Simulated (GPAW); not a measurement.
Two runs on GaP (P6_3mc).

The structure is hexagonal, space group P6_3mc (No. 186). The conventional cell has a = 3.842 Å, b = 3.842 Å, c = 6.333 Å, α = 90.00°, β = 90.00°, γ = 120.00°. Nearest to Ga lie 4 P at 2.36 to 2.37 Å. Nearest to P lie 4 Ga at 2.36 to 2.37 Å. Farther neighbours are not listed.

```xyz
4
Lattice="3.8417 0.0000 0.0000 -1.9209 3.3270 0.0000 0.0000 0.0000 6.3329" Properties=species:S:1:pos:R:3 pbc="T T T"
Ga    1.9209    1.1090    3.1668
Ga    0.0000    2.2180    0.0003
P     1.9209    1.1090    5.5346
P     0.0000    2.2180    2.3682
```

The cell and positions are those that the Materials Project relaxed with its own functionals (PBE, PBE+U or r2SCAN), kept fixed. This is not the form that GaP usually takes at ambient conditions.

The first (GPAW, G0W0 on LDA, PAW, 3×3×2 mesh, 183 bands, screening to 100 eV, Godby-Needs plasmon pole) moved the gap on the mesh from 1.24 eV to 2.33 eV.

What gap does the second give (GPAW, G0W0 with rALDA vertex on LDA, PAW, 3×3×2 mesh, 85 bands, screening to 60 eV, Godby-Needs plasmon pole)?

2.29 eV, that is −0.04 eV from the first. 

These stock PAW sets were not made for GW; the filled d or f shell of Ga lies in the frozen core, which bears on start and correction.

In the G0W0 with rALDA vertex run levels were corrected at 1 k point alone, so a gap called «on the mesh» is the least over those, and an edge elsewhere would be missed.

Measured cost of this study's runs, whether or not they are used above (GPAW, LDA, GaP, 4 atoms, k-mesh 3×3×2, cutoff 450 eV), on shared hosts:

| run | bands | screening cutoff | frequencies | hardware | wall time |
| --- | --- | --- | --- | --- | --- |
| states at fixed density | 193 | – | – | 6 MPI ranks of AMD EPYC 7R43 (Zen 3) | 7.1 s |
| GW | 183 | 100 eV | plasmon pole | 8 MPI ranks of AMD EPYC 7R43 (Zen 3) | 86 s |
| GW | 85 | 60 eV | plasmon pole | 8 MPI ranks of AMD EPYC 7R43 (Zen 3) | 22 s |

Each time is that of one step. Some steps read the files of earlier runs, which need not all be listed here.

[Paths, hosts, dates, memory and timing lines, banners, echoed tables and standing remarks are left out of the program output.]

[Logs are printed without paths, hosts, clocks, repeated set-up lines and the standing remarks that a program may print on its own settings, such as how far it seeks lower states.]

[Runs of the session that timed out or met a known fault of the program may be left out.]

[Hosts, paths, dates, database ids (printed as entryN), source tags and the programs' standing remarks are cut or masked in the printed files.]
